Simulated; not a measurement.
**Band gap of GeAs (P-1) from density functionals to GW**

Aim: the gap of GeAs (P-1) at several levels of theory on one structure, with the time that each takes.

Main program and level: unnamed code; density functionals, hybrids and G0W0, plane waves, PAW.

Report form: the programs' logs are mostly left out.

In doubt: masses and optical values from hybrid runs of this build are listed as unsure (step 7), which bears on the screening that GW takes from such a start; the program warns that the response may not be converged on this k-mesh (in some of the runs), which bears on dielectric and field responses.

## (1) Starting point

The cell holds 12 atoms: 6 Ge and 6 As. Its edges and angles: a = 3.810 Å, b = 7.669 Å, c = 9.322 Å, α = 81.7°, β = 90.0°, γ = 75.6°.

The structure was relaxed with LDA. The runs that relaxed it are not among those shown. The default PAW set here is soft_2. Its files were made with PBE.

## (2) LDA on the 6×6×4 mesh

Levels along a band path and on the mesh show where this functional puts the band edges.

This step: DFT, LDA, plane waves, PAW.

input.yaml reads:

```yaml
crystal:
  lattice:
    - [3.809960537, 0.001389526, -0.0012181437]
    - [1.9021475307, 7.4185883367, -0.3943153868]
    - [0.0023216536, 1.8711395419, 9.1323759766]
  atoms:
    - { symbol: Ge, position: [0.2510184794, 0.4978583377, 0.2149353356] }
    - { symbol: Ge, position: [0.7489815206, 0.5021416623, 0.7850646644] }
    - { symbol: Ge, position: [0.3758913918, 0.2482705518, 0.0734264158] }
    - { symbol: Ge, position: [0.6241086082, 0.7517294482, 0.9265735842] }
    - { symbol: Ge, position: [0.9307196347, 0.1385984007, 0.4108530784] }
    - { symbol: Ge, position: [0.0692803653, 0.8614015993, 0.5891469216] }
    - { symbol: As, position: [0.6460427981, 0.7077281778, 0.191331586] }
    - { symbol: As, position: [0.3539572019, 0.2922718222, 0.808668414] }
    - { symbol: As, position: [0.972992444, 0.0541104297, 0.1624129269] }
    - { symbol: As, position: [0.027007556, 0.9458895703, 0.8375870731] }
    - { symbol: As, position: [0.3346671312, 0.3307145391, 0.460748272] }
    - { symbol: As, position: [0.6653328688, 0.6692854609, 0.539251728] }
kpoints:
  mp_grid: { grid: [6, 6, 4] }
  band_path:
    path:
      - [[0.0, 0.0, 0.0], [0.5, 0.0, 0.0]]
      - [[0.0, 0.0, 0.5], [0.0, 0.0, 0.0], [0.0, -0.5, 0.0]]
      - [[-0.5, -0.5, -0.5], [0.0, 0.0, 0.0], [0.0, -0.5, -0.5]]
      - [[-0.5, -0.5, 0.0], [0.0, 0.0, 0.0], [0.5, 0.0, -0.5]]
    npoints: 10
hamiltonian:
  xc: lda
scf:
  occupations: { method: fermi_dirac, width: 0.02 }
  n_extra_bands: 8
output:
  eigenvalues: true
  write_density: true
  write_potential: true
  elf: true
  volumetric_format: npy
```

On the command line:

```sh
> dft run input.yaml --threads 3 --pin off --max-ram 92160MiB --backend cuda --events-out ev --progress --plain --runs-dir out --devices 1 --max-vram 13GiB
```

It took 21 s on 1 × NVIDIA H100 80GB HBM3 (shared by 6 runs) with 3 threads of AMD EPYC 7R13 (Zen 3), shared host; peak memory 1.5 GiB.

Numbers from this step:

```yaml
filled_bands: 87
gap: 0.1612 eV
valence_top_at: T_2
conduction_bottom_at: T_2
least_direct_gap: 0.1612 eV
```

Over mesh and path the gap is 0.161 eV, direct, at k = (0.000, -0.500, -0.500).

## (3) LDA+SOC on the 6×6×4 mesh

This run has two-component orbitals with spin-orbit coupling.

This step: DFT, LDA with spin-orbit coupling, plane waves, PAW.

input.yaml, as its differences from that of step 2:

```diff
@@ -22,7 +22,11 @@
     path:
-      - [[0.0, 0.0, 0.0], [0.5, 0.0, 0.0]]
-      - [[0.0, 0.0, 0.5], [0.0, 0.0, 0.0], [0.0, -0.5, 0.0]]
-      - [[-0.5, -0.5, -0.5], [0.0, 0.0, 0.0], [0.0, -0.5, -0.5]]
-      - [[-0.5, -0.5, 0.0], [0.0, 0.0, 0.0], [0.5, 0.0, -0.5]]
-    npoints: 10
+      - [0.0, 0.0, 0.0]
+      - [0.5, 0.0, 0.0]
+      - [0.0, 0.0, 0.5]
+      - [0.0, -0.5, 0.0]
+      - [-0.5, -0.5, -0.5]
+      - [0.0, -0.5, -0.5]
+      - [-0.5, -0.5, 0.0]
+      - [0.5, 0.0, -0.5]
+    npoints: 1
 hamiltonian:
@@ -31,3 +35,6 @@
   occupations: { method: fermi_dirac, width: 0.02 }
-  n_extra_bands: 8
+  n_extra_bands: 16
+magnetization:
+  noncollinear: true
+  spin_orbit: true
 output:
```

Wall time 29 s (1 × NVIDIA H100 80GB HBM3 (shared by 6 runs) with 3 threads); peak memory 3.5 GiB; 34 s of CPU time.

Numbers from this step:

```
gap                  : 0.1551 eV
valence top at       : T_2
conduction bottom at : T_2
least direct gap     : 0.1551 eV
```

Over mesh and listed points the gap is 0.155 eV, direct, at k = (0.000, -0.500, -0.500). LDA+SOC against LDA: 0.155 − 0.161 = −0.006 eV, with the same mesh, set of files (read in its fully relativistic form for the spin-orbit run) and cutoff, and both edges at the same k points. The spin-orbit run sees mesh and listed points alone, so its gap is an upper bound: the coupling can move an edge off these points, and the change over the zone, its sign included where it is small, is not known.

## (4) HSE06 on the 4×4×2 mesh

HSE06 mixes in a quarter of exact exchange at short range.

This step: DFT, HSE06, plane waves, PAW.

input.yaml, as its differences from that of step 3:

```diff
@@ -19,3 +19,3 @@
 kpoints:
-  mp_grid: { grid: [6, 6, 4] }
+  mp_grid: { grid: [4, 4, 2] }
   band_path:
@@ -32,14 +32,7 @@
 hamiltonian:
-  xc: lda
+  xc: hse06
 scf:
-  occupations: { method: fermi_dirac, width: 0.02 }
-  n_extra_bands: 16
-magnetization:
-  noncollinear: true
-  spin_orbit: true
+  occupations: { method: fixed }
+  n_extra_bands: 8
 output:
   eigenvalues: true
-  write_density: true
-  write_potential: true
-  elf: true
-  volumetric_format: npy
```

It took 98 s on 1 × NVIDIA H100 80GB HBM3 (shared by 6 runs) with 3 threads; peak memory 2.2 GiB.

This step gave:

```yaml
gap: 0.6583 eV
valence_top_at: T_2
conduction_bottom_at: T_2
least_direct_gap: 0.6583 eV
exact_exchange_fraction: 0.25
```

Over mesh and listed points the gap is 0.658 eV, direct, at k = (0.000, -0.500, -0.500). HSE06 against LDA: 0.658 − 0.161 = +0.497 eV. The runs also differ in mesh (6×6×4 and 4×4×2) and occupations, so how much of this comes from the functional alone is not known.

## (5) PBE0 on the 4×4×2 mesh

PBE0 mixes in a quarter of exact exchange at all distances.

This step: DFT, PBE0, plane waves, PAW.

input.yaml, as its differences from that of step 4:

```diff
@@ -32,3 +32,3 @@
 hamiltonian:
-  xc: hse06
+  xc: pbe0
 scf:
@@ -38 +38,5 @@
   eigenvalues: true
+  write_density: true
+  write_potential: true
+  elf: true
+  volumetric_format: npy
```

Run time: 1.7 min. Hardware: 1 × NVIDIA H100 80GB HBM3 (shared by 6 runs) with 3 threads; peak memory 2.1 GiB.

Numbers from this step:

```
gap                     : 1.202 eV
valence top at          : T_2
conduction bottom at    : T_2
least direct gap        : 1.202 eV
exact-exchange fraction : 0.25
```

Over mesh and listed points the gap is 1.202 eV, direct, at k = (0.000, -0.500, -0.500). PBE0 against HSE06: 1.202 − 0.658 = +0.544 eV, with the same mesh, files and cutoff, and both edges at the same k points.

## (6) G0W0@LDA, 4×4×2 mesh, 878 empty bands, screening to 130 eV

G0W0 replaces the xc potential by a self-energy built once from the orbitals of the start. Levels are corrected in the window of bands that the input names, at points of the mesh.

This step: G0W0 on LDA, plane waves, PAW.

input.yaml, as its differences from that of step 5:

```diff
@@ -20,23 +20,11 @@
   mp_grid: { grid: [4, 4, 2] }
-  band_path:
-    path:
-      - [0.0, 0.0, 0.0]
-      - [0.5, 0.0, 0.0]
-      - [0.0, 0.0, 0.5]
-      - [0.0, -0.5, 0.0]
-      - [-0.5, -0.5, -0.5]
-      - [0.0, -0.5, -0.5]
-      - [-0.5, -0.5, 0.0]
-      - [0.5, 0.0, -0.5]
-    npoints: 1
 hamiltonian:
-  xc: pbe0
+  xc: lda
 scf:
   occupations: { method: fixed }
-  n_extra_bands: 8
-output:
-  eigenvalues: true
-  write_density: true
-  write_potential: true
-  elf: true
-  volumetric_format: npy
+gw:
+  n_empty_bands: 878
+  ecut_chi: 130.0
+  qp_bands: [v4, c4]
+  qp_kpoints: band_edges
+  screening: { model: contour_deformation }
```

It took 3.7 min on 1 × NVIDIA H100 80GB HBM3 (shared by 6 runs) with 3 threads; peak memory 5.7 GiB.

Numbers from this step:

```
bands summed                                    : 965
RPA ε∞ on this mesh (eigenvalues)               : 24.26, 24.71, 231.3
plane waves in the screening matrix             : 889
G0W0 gap over the corrected points              : 0.5025 eV
k of the valence top                            : 0, -0.5, -0.5
k of the conduction bottom                      : 0, -0.5, -0.5
starting gap on the mesh                        : 0.1653 eV
Z at the valence top                            : 0.7277
Z at the conduction bottom                      : 0.7344
least direct G0W0 gap over the corrected points : 0.5025 eV
```

Over 13 of 20 irreducible mesh points the G0W0 gap is 0.502 eV, direct, at k = (0.000, -0.500, -0.500). The LDA gap of this run on the mesh is 0.165 eV. The two states that bound the G0W0 gap lie that far apart at the start, so the correction of the gap is 0.502 − 0.165 = +0.337 eV. The program marks 42 of the 104 corrected levels as in doubt (Σc rises), neither edge state among them.

## (7) G0W0@HSE06, 4×4×2 mesh, 408 empty bands, screening to 78 eV

This step: G0W0 on HSE06, plane waves, PAW.

input.yaml, as its differences from that of step 6:

```diff
@@ -21,3 +21,3 @@
 hamiltonian:
-  xc: lda
+  xc: hse06
 scf:
@@ -25,4 +25,4 @@
 gw:
-  n_empty_bands: 878
-  ecut_chi: 130.0
+  n_empty_bands: 408
+  ecut_chi: 78
   qp_bands: [v4, c4]
```

The job ended after 4.7 min (1 × NVIDIA H100 80GB HBM3 (shared by 6 runs) with 3 threads; peak memory 4.2 GiB; 7.5 min of CPU time).

Numbers from this step:

| Property | Result |
| --- | --- |
| bands summed | 495 |
| RPA ε∞ on this mesh (eigenvalues) | 15.29, 15.35, 23.28 |
| plane waves in the screening matrix | 419 |
| G0W0 gap over the corrected points | 0.7303 eV |
| k of the valence top | 0, -0.5, -0.5 |
| k of the conduction bottom | 0, -0.5, -0.5 |
| starting gap on the mesh | 0.6583 eV |
| Z at the valence top | 0.7879 |
| Z at the conduction bottom | 0.7951 |
| least direct G0W0 gap over the corrected points | 0.7303 eV |

Over 13 of 20 irreducible mesh points the G0W0 gap is 0.730 eV, direct, at k = (0.000, -0.500, -0.500). The HSE06 gap of this run on the mesh is 0.658 eV. The two states that bound the G0W0 gap lie that far apart at the start, so the correction of the gap is 0.730 − 0.658 = +0.072 eV. G0W0@HSE06 against G0W0@LDA with 495 bands (a further run, in the table below): 0.730 − 0.480 = +0.250 eV, with the same mesh, files and cutoffs, and both edges at the same k points.

## (8) All levels together

Each gap is the least one over the points named; times are wall times on shared hosts, not benchmarks. A G0W0 time includes the run's own self-consistent start. Runs with listed points see these and the mesh alone, so an edge that moves elsewhere is missed. Rows marked * are further runs, not shown as steps, whose inputs differ from the G0W0 step on the same start in the columns given; solver thresholds can differ too.

```
     level   mesh       files, cutoff  bands summed, screening                            points  gap (eV)              valence top        conduction bottom  least direct gap (eV)     time
       LDA  6×6×4  soft_2 PAW, 420 eV                        -                     mesh and path     0.161  (0.000, -0.500, -0.500)  (0.000, -0.500, -0.500)                  0.161     21 s
   LDA+SOC  6×6×4  soft_2 PAW, 420 eV                        -            mesh and listed points     0.155  (0.000, -0.500, -0.500)  (0.000, -0.500, -0.500)                  0.155     29 s
     HSE06  4×4×2  soft_2 PAW, 420 eV                        -            mesh and listed points     0.658  (0.000, -0.500, -0.500)  (0.000, -0.500, -0.500)                  0.658     98 s
      PBE0  4×4×2  soft_2 PAW, 420 eV                        -            mesh and listed points     1.202  (0.000, -0.500, -0.500)  (0.000, -0.500, -0.500)                  1.202  1.7 min
 G0W0@LDA*  4×4×2  soft_2 PAW, 420 eV               231, 39 eV  14 of 20 irreducible mesh points     0.395  (0.000, -0.500, -0.500)  (0.000, -0.500, -0.500)                  0.395     37 s
 G0W0@LDA*  4×4×2  soft_2 PAW, 420 eV               495, 78 eV  13 of 20 irreducible mesh points     0.480  (0.000, -0.500, -0.500)  (0.000, -0.500, -0.500)                  0.480     72 s
  G0W0@LDA  4×4×2  soft_2 PAW, 420 eV              965, 130 eV  13 of 20 irreducible mesh points     0.502  (0.000, -0.500, -0.500)  (0.000, -0.500, -0.500)                  0.502  3.7 min
G0W0@HSE06  4×4×2  soft_2 PAW, 420 eV               495, 78 eV  13 of 20 irreducible mesh points     0.730  (0.000, -0.500, -0.500)  (0.000, -0.500, -0.500)                  0.730  4.7 min
```

## (9) What came out

| Property | Result |
| --- | --- |
| LDA, over mesh and path | 0.161 eV |
| LDA+SOC, over mesh and listed points | 0.155 eV |
| HSE06, over mesh and listed points | 0.658 eV |
| PBE0, over mesh and listed points | 1.202 eV |
| G0W0@LDA (965 bands, 4×4×2), over 13 of 20 irreducible mesh points | 0.502 eV |
| G0W0@HSE06, over 13 of 20 irreducible mesh points | 0.730 eV |
| known limits | finite bands, screening cutoff and k mesh; no spin-orbit coupling in G0W0; large ε∞ on the G0W0 mesh; screening cutoff under 40 eV in some runs |

The rows run from 0.155 eV (LDA+SOC) to 1.202 eV (PBE0). They differ in mesh, bands and screening cutoff of G0W0 and the points over which the gap was sought as well as in level, so only pairs that share these are like for like. LDA+SOC against LDA: 0.155 − 0.161 = −0.006 eV, with the same mesh, set of files (read in its fully relativistic form for the spin-orbit run) and cutoff, and both edges at the same k points. The spin-orbit run sees mesh and listed points alone, so its gap is an upper bound: the coupling can move an edge off these points, and the change over the zone, its sign included where it is small, is not known. PBE0 against HSE06: 1.202 − 0.658 = +0.544 eV, with the same mesh, files and cutoff, and both edges at the same k points. G0W0@HSE06 against G0W0@LDA with 495 bands: 0.730 − 0.480 = +0.250 eV, with the same mesh, files and cutoffs, and both edges at the same k points. G0W0@LDA (965 bands, 4×4×2) moves the gap of its own start on the mesh by 0.502 − 0.165 = +0.337 eV, between the same two levels. Both edges that LDA shows over mesh and path lie at k points where levels were corrected. Levels at other points were not corrected, so a lower G0W0 gap elsewhere in the zone is not ruled out. G0W0@HSE06 moves the gap of its own start on the mesh by 0.730 − 0.658 = +0.072 eV, between the same two levels. Both edges that HSE06 shows over mesh and listed points lie at k points where levels were corrected. Levels at other points were not corrected, so a lower G0W0 gap elsewhere in the zone is not ruled out. What spin-orbit coupling does to the G0W0 levels was not computed, so no sum with the G0W0 gap is formed. For G0W0@LDA: from 231 bands and 39 eV to 965 bands and 130 eV the gap moves by 0.502 − 0.395 = +0.107 eV (rung by rung 0.395, 0.480, 0.502 eV); bands and screening cutoff rise together, so their parts are not told apart. A line in one over the bands through the two highest rungs gives 0.502 + (0.502 − 0.480) × 495 / (965 − 495) = 0.525 eV, and through the pair below 0.480 + (0.480 − 0.395) × 231 / (495 − 231) = 0.554 eV. The two agree within 0.03 eV and the same two states bound the gap in each rung, so 0.525 eV is taken as an estimate of the limit on this mesh. The other G0W0 rows are shown at one basis each (495 bands), so their distance from the limit is not known here. For G0W0@LDA (965 bands, 4×4×2): the program marks 42 of the 104 corrected levels as in doubt (Σc rises), neither edge state among them. The G0W0 runs are scalar-relativistic. The largest eigenvalue of the RPA ε∞ is large: 231 in G0W0@LDA (4×4×2, 965 bands), 236 in G0W0@LDA (4×4×2, 231 bands) and 231 in G0W0@LDA (4×4×2, 495 bands). A perturbation-theory run of this series on LDA, not shown as a step (6×6×2 (response on 672 points) mesh, soft_2 PAW), gives 22.7, 24.3 and 26.9 (stated error 24.0), so a mesh with so large a value overstates the long-range screening, which bears on the G0W0 gap by an amount not known here. No pair of G0W0 runs that differ in the mesh alone is shown (4×4×2 is a supercell whose nearest images lie 15 Å apart), so the error from the mesh is not known here. G0W0@LDA runs of this series with other atomic data on the same mesh, not shown as steps, give 0.482 eV (hard PAW, 820 eV, 495 bands, screening to 78 eV; the table's row with the same empty bands and screening cutoff has 0.480 eV); where bands and cutoffs differ too, the part of the files is not isolated. A screening cutoff under 40 eV is crude: G0W0@LDA with 231 bands at 39 eV.

[Paths, hosts, dates, memory and timing lines, banners, echoed tables and standing remarks are left out of the program output.]

[Logs are printed without paths, hosts, clocks, repeated set-up lines and the standing remarks that a program may print on its own settings, such as how far it seeks lower states.]

[Runs of the session that timed out or met a known fault of the program may be left out.]

[Cells called generated may have been cut or substituted from an entry of the Crystallography Open Database or the Materials Project.]

[Hosts, paths, dates, database ids (printed as entryN), source tags and the programs' standing remarks are cut or masked in the printed files.]

[Where an RPA ε∞ is given, it is that of the G0W0 mesh and is not shown converged in it. Names of k-points follow the symmetry that the program found, which can be lower than the space group named. Band edges on a path are those of the sampled points; other points can move an edge, and change direct to indirect where valleys lie close.]

[Hybrid gaps are those of their k-mesh and are not shown converged in it.]
